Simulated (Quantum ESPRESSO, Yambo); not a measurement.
A series of runs on NaCl (Fm-3m).

The database entry behind the starting cell differs from later determinations by our own check (an axis about 0.4 % short against later determinations), so it need not match the best structure at ambient conditions.

It takes space group Fm-3m (No. 225, cubic). The conventional cell has a = 5.620 Å, b = 5.620 Å, c = 5.620 Å, α = 90.00°, β = 90.00°, γ = 90.00°. Na has 6 Cl at 2.81 Å nearest. Cl has 6 Na at 2.81 Å nearest. Farther neighbours and most contacts between anions are not listed.

```
Na Cl
1.0
     0.00000    2.81000    2.81000
     2.81000    0.00000    2.81000
     2.81000    2.81000    0.00000
Na Cl
1 1
Direct
  0.00000 0.00000 0.00000
  0.50000 0.50000 0.50000
```

The cell and positions come from the Crystallography Open Database and are kept as given unless a step says otherwise.

G0W0 on PBE (4×4×4 mesh, Godby-Needs plasmon pole) with the screening cutoff raised and the other setting held. Program: Yambo 5.3.0.

```
                             run  1000 × cutoff^(−3/2) (eV^(−3/2))  G0W0 gap (eV)
140 bands, screening to 442.2 eV                            0.1075          8.112
140 bands, screening to 353.7 eV                            0.1503          8.108
140 bands, screening to 142.9 eV                            0.5854          8.066
 140 bands, screening to 88.4 eV                             1.203          7.938
```

Question: Fit the values against 1000 × cutoff^(−3/2) by a straight line and predict the withheld run, 140 bands, screening to 285.7 eV (1000 × cutoff^(−3/2) = 0.2071). How good is the prediction?

Least squares: the means are x = 0.5116 and y = 8.056 eV; Σ(x − x̄)(y − ȳ) = -0.1219 and Σ(x − x̄)² = 0.7775, so the slope is -0.1568.

G0W0: 8.136 −0.1568 x eV, with an r.m.s. residual of 0.012 eV. It predicts 8.104 eV; the run gave 8.103 eV, a miss of −0.001 eV, 1 % of the range of the series. The miss is well under the scatter of the fit, which is partly luck.

With all rows in place the slope between neighbours lies between -0.2061 and -0.08369, so the series is no line and its intercept is not to be trusted; the two rows nearest to it give 8.122 eV.

Bands and cutoff are coupled, so one setting never gives the basis limit.

Limits: not at the basis limit; coarse k mesh.

Measured cost of this study's runs, whether or not they are used above (PBE, NaCl, 2 atoms, cutoff 76 Ry), all on 4 MPI ranks of Arm Neoverse V1, shared host:

| program | run | k-mesh | bands | screening cutoff | frequencies | wall time |
| --- | --- | --- | --- | --- | --- | --- |
| Quantum ESPRESSO's pw.x | SCF | 6×6×6 | – | – | – | 4.3 s |
| Quantum ESPRESSO's pw.x | states at fixed density | 4×4×4 | 531 | – | – | 89 s |

Each time is that of one step. Some steps read the files of earlier runs, which need not all be listed here.

[Paths, hosts, dates, memory and timing lines, banners, echoed tables and standing remarks are left out of the program output.]

[Logs are printed without paths, hosts, clocks, repeated set-up lines and the standing remarks that a program may print on its own settings, such as how far it seeks lower states.]

[Runs of the session that timed out or met a known fault of the program may be left out.]

[Hosts, paths, dates, database ids (printed as entryN), source tags and the programs' standing remarks are cut or masked in the printed files.]

[This study's Quantum ESPRESSO runs used version 7.5.]
